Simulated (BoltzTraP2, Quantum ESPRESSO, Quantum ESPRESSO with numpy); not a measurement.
# Carriers in AlP, part 4 of 5

Aim: where do the bands of AlP have their extrema, how heavy are electrons and holes, and what Seebeck coefficient follows?

Quantum ESPRESSO 7.5; DFT PBEsol, scalar-relativistic, plane waves, PseudoDojo norm-conserving pseudopotentials.

So far, gap on the ground-state mesh (eV): step 2 (a first look on a coarse mesh) 1.42; step 3 (ground state) 1.43.

The database entry behind the starting cell differs from later determinations by our own check (0.1 to 0.3 % short, probably kX units), so it need not match the best structure at ambient conditions.

### 6. Boltzmann transport at constant relaxation time

The bands are interpolated by star functions and summed on a fine mesh. With rigid bands and one relaxation time τ, the Seebeck coefficient is free of τ and the conductivities scale with it.

This step: DFT PBEsol, scalar-relativistic, plane waves, PseudoDojo norm-conserving pseudopotentials (Quantum ESPRESSO with numpy post-processing).

This step gave:

```
hole density-of-states mass at 300 K     : 2.33 m_e, all valleys
electron density-of-states mass at 300 K : 0.759 m_e, all valleys; rough where light
gap used                                 : 1.426 eV
```

Rigid bands, constant relaxation time; rows that the mesh does not resolve are left out; x, y and z agree. Transport, by row, the first 40 of 48 rows:

```
T (K)  doping (cm^-3, + holes)  mu - E_VBM (eV)  S x (uV/K)  sigma/tau x (1/(Ω m s))  kappa_e/tau x (W/(m K s))  S² sigma/tau x (W/(m K² s))  R_H, B along z (cm³/C)  Lorenz number (1e-8 V²/K²)  conductivity mass (m_e)  minority/majority carriers  mean S with tau ~ 1/DOS (uV/K)
  300                 -1.00e21            1.839       -27.7                  6.54e19                    4.75e14                      5.03e10                -0.00472                        2.42                    0.431                    1.10e-32                           -10.9
  300                 -3.00e20            1.627       -52.2                  2.24e19                    1.57e14                      6.11e10                 -0.0183                        2.34                    0.377                    1.40e-28                           -27.1
  300                 -1.00e20            1.522       -97.2                  8.11e18                    5.24e13                      7.66e10                 -0.0567                        2.15                    0.347                    2.40e-26                           -62.1
  300                 -3.00e19            1.457      -174.2                  2.54e18                    1.49e13                      7.69e10                   -0.19                        1.96                    0.333                    1.00e-24                          -130.6
  300                 -1.00e19            1.418      -259.8                  8.57e17                    4.81e12                      5.78e10                   -0.57                        1.87                    0.329                    1.30e-23                          -213.2
  300                 -3.00e18            1.383      -360.3                  2.58e17                    1.42e12                      3.35e10                    -1.9                        1.84                    0.327                    1.70e-22                          -312.4
  300                 -1.00e18            1.354        -454                  8.62e16                    4.72e11                      1.78e10                   -5.69                        1.82                    0.327                    1.60e-21                          -405.7
  300                 -1.00e17            1.294        -652                  8.63e15                    4.71e10                       3.67e9                   -56.9                        1.82                    0.327                    1.70e-19                          -603.5
  300                  1.00e17           0.1756       802.8                  5.32e15                    2.59e10                       3.43e9                    55.1                        1.62                     0.53                    1.70e-19                           766.2
  300                  1.00e18            0.116       604.4                  5.32e16                    2.59e11                      1.94e10                     5.5                        1.62                     0.53                    1.70e-21                           567.9
  300                  3.00e18           0.0874       509.8                  1.60e17                    7.77e11                      4.15e10                    1.83                        1.62                     0.53                    1.80e-22                           473.6
  300                  1.00e19           0.0557       406.3                  5.32e17                    2.60e12                      8.78e10                   0.548                        1.63                     0.53                    1.60e-23                           370.8
  300                  3.00e19           0.0255       312.3                  1.59e18                    7.89e12                      1.55e11                   0.181                        1.65                    0.531                    1.70e-24                           278.8
  300                  1.00e20          -0.0119       211.4                  5.26e18                    2.73e13                      2.35e11                  0.0531                        1.73                    0.536                    1.20e-25                             182
  300                  3.00e20          -0.0583       126.8                  1.52e19                    8.91e13                      2.45e11                  0.0168                        1.95                    0.556                    6.50e-27                             100
  300                  1.00e21          -0.1493        63.9                  4.62e19                    3.15e14                      1.89e11                 0.00469                        2.27                     0.61                    5.80e-29                            42.3
  600                 -1.00e21            1.831       -55.4                  6.50e19                    9.26e14                      1.99e11                -0.00467                        2.38                    0.434                    1.10e-16                           -23.9
  600                 -3.00e20            1.614      -100.2                  2.19e19                    2.87e14                      2.20e11                  -0.018                        2.19                    0.386                    2.40e-14                           -58.5
  600                 -1.00e20            1.498      -167.1                  7.78e18                    9.37e13                      2.17e11                 -0.0559                        2.01                    0.362                    6.80e-13                          -118.8
  600                 -3.00e19            1.412      -258.8                  2.40e18                    2.74e13                      1.61e11                  -0.188                         1.9                    0.352                    1.20e-11                          -206.7
  600                 -1.00e19            1.348      -349.8                  8.07e17                    9.04e12                      9.88e10                  -0.565                        1.87                    0.349                    1.20e-10                          -296.4
  600                 -3.00e18            1.283      -452.2                  2.43e17                    2.70e12                      4.97e10                   -1.88                        1.85                    0.348                     1.50e-9                          -398.3
  600                 -1.00e18            1.225      -546.5                  8.10e16                    8.99e11                      2.42e10                   -5.65                        1.85                    0.348                     1.30e-8                          -492.5
  600                 -1.00e17            1.106      -744.8                  8.11e15                    8.99e10                       4.50e9                   -56.5                        1.85                    0.348                     1.30e-6                          -690.7
  600                  1.00e17           0.4067       883.6                  4.94e15                    5.09e10                       3.86e9                    50.6                        1.72                    0.571                     1.30e-6                           846.3
  600                  1.00e18           0.2875       685.2                  4.94e16                    5.09e11                      2.32e10                    5.06                        1.72                    0.571                     1.30e-8                           647.9
  600                  3.00e18           0.2306       590.5                  1.48e17                    1.53e12                      5.17e10                    1.69                        1.72                    0.571                     1.50e-9                           553.3
  600                  1.00e19           0.1679         487                  4.93e17                    5.10e12                      1.17e11                   0.505                        1.72                    0.571                    1.30e-10                           449.8
  600                  3.00e19           0.1097       392.8                  1.48e18                    1.54e13                      2.28e11                   0.168                        1.73                    0.572                    1.40e-11                           355.8
  600                  1.00e20           0.0427       290.8                  4.89e18                    5.19e13                      4.13e11                  0.0499                        1.77                    0.576                    1.20e-12                           254.3
  600                  3.00e20          -0.0277       201.6                  1.44e19                    1.60e14                      5.84e11                  0.0163                        1.86                    0.588                    1.00e-13                             166
  600                  1.00e21          -0.1361       117.1                  4.54e19                    5.61e14                      6.23e11                 0.00464                        2.06                     0.62                    3.70e-15                            85.4
  900                 -1.00e21            1.819       -82.4                  6.44e19                    1.35e15                      4.37e11                 -0.0046                        2.32                    0.438                    3.10e-11                           -38.9
  900                 -3.00e20            1.592      -141.4                  2.13e19                    4.07e14                      4.27e11                 -0.0175                        2.12                    0.396                     2.00e-9                           -89.2
  900                 -1.00e20            1.458      -217.8                  7.45e18                    1.33e14                      3.54e11                 -0.0545                        1.99                    0.378                     3.30e-8                          -161.6
  900                 -3.00e19            1.346      -314.2                  2.28e18                    3.96e13                      2.25e11                  -0.184                        1.93                     0.37                     4.60e-7                          -256.1
  900                 -1.00e19            1.256      -406.7                  7.65e17                    1.31e13                      1.27e11                  -0.553                        1.91                    0.368                     4.50e-6                            -348
  900                 -3.00e18             1.16      -509.6                  2.30e17                    3.96e12                      5.98e10                   -1.85                        1.91                    0.367                     5.10e-5                          -450.7
  900                 -1.00e18            1.075      -603.5                  7.68e16                    1.39e12                      2.80e10                   -5.53                        2.01                    0.367                     4.60e-4                            -545
  900                 -1.00e17           0.8991      -748.1                  8.22e15                    8.70e11                       4.60e9                   -49.7                        11.8                        -                       0.042                          -730.1
```

Mean of the diagonal. The Seebeck coefficient by p-type doping:

```
p-type doping (cm^-3)  300 K (μV/K)  600 K (μV/K)  900 K (μV/K)
               1.0e17           803           884           801
               1.0e18           604           685           735
               3.0e18           510           590           642
               1.0e19           406           487           538
               3.0e19           312           393           444
               1.0e20           211           291           342
               3.0e20           127           202           250
               1.0e21          63.9           117           158
```

Density of states against energy, zero at the valence-band maximum; read off at these points:

```
energy (eV)  density of states (states/eV/cell)
      -1.50                                1.58
      -1.42                                1.66
      -1.40                                1.49
      -1.30                                1.54
      -1.26                                1.63
      -1.20                                1.60
      -1.10                                1.51
      -1.00                                1.44
      -0.90                                1.50
      -0.80                                1.55
      -0.70                                1.13
      -0.60                               0.937
      -0.50                               0.796
      -0.40                                0.66
      -0.30                               0.559
      -0.20                               0.448
      -0.10                               0.308
       0.00                               0.023
       0.10                                   0
       0.20                                   0
       0.30                                   0
       0.40                                   0
       0.50                                   0
       0.60                                   0
       0.70                                   0
       0.80                                   0
       0.90                                   0
       1.00                                   0
       1.10                                   0
       1.20                                   0
       1.30                                   0
       1.40                                   0
       1.50                               0.048
       1.60                               0.091
       1.70                               0.124
       1.80                               0.143
       1.90                               0.186
       2.00                               0.236
       2.10                               0.255
       2.20                               0.325
       2.30                               0.376
       2.40                               0.469
       2.50                                 0.5
       2.60                               0.604
       2.70                                 0.6
       2.80                               0.747
       2.90                               0.903
```

Settings: bands on 20×20×20 points, 1607 star functions (5 a point), sums on 120×120×120; no shift of the gap.

The thermal density-of-states mass of electrons, 0.76 mₑ, agrees with 0.74 mₑ from the curvature and the valley count.

Measured cost of this study's runs, whether or not they are used above (Quantum ESPRESSO's pw.x, PBEsol, AlP, 2 atoms, cutoff 44 Ry), all on 8 MPI ranks of Arm Neoverse V2, shared host:

| run | k-mesh | dense mesh | wall time |
| --- | --- | --- | --- |
| SCF | 6×6×6 | – | 1.1 s |
| SCF | 8×8×8 | – | 1.4 s |
| states at fixed density | 20×20×20 | 20×20×20 | 5.5 s |
| bands at fixed density | – | – | 2.9 s |

Each time is that of one step. Some steps read the files of earlier runs, which need not all be listed here.

(Continued in part 5 of 5.)

[Launcher and loader lines and one remark on files are left out of these logs.]

[Logs are printed without paths, hosts, clocks, repeated set-up lines and the standing remarks that a program may print on its own settings, such as how far it seeks lower states.]

[Hosts, paths, dates, database ids (printed as entryN), source tags and the programs' standing remarks are cut or masked in the printed files.]
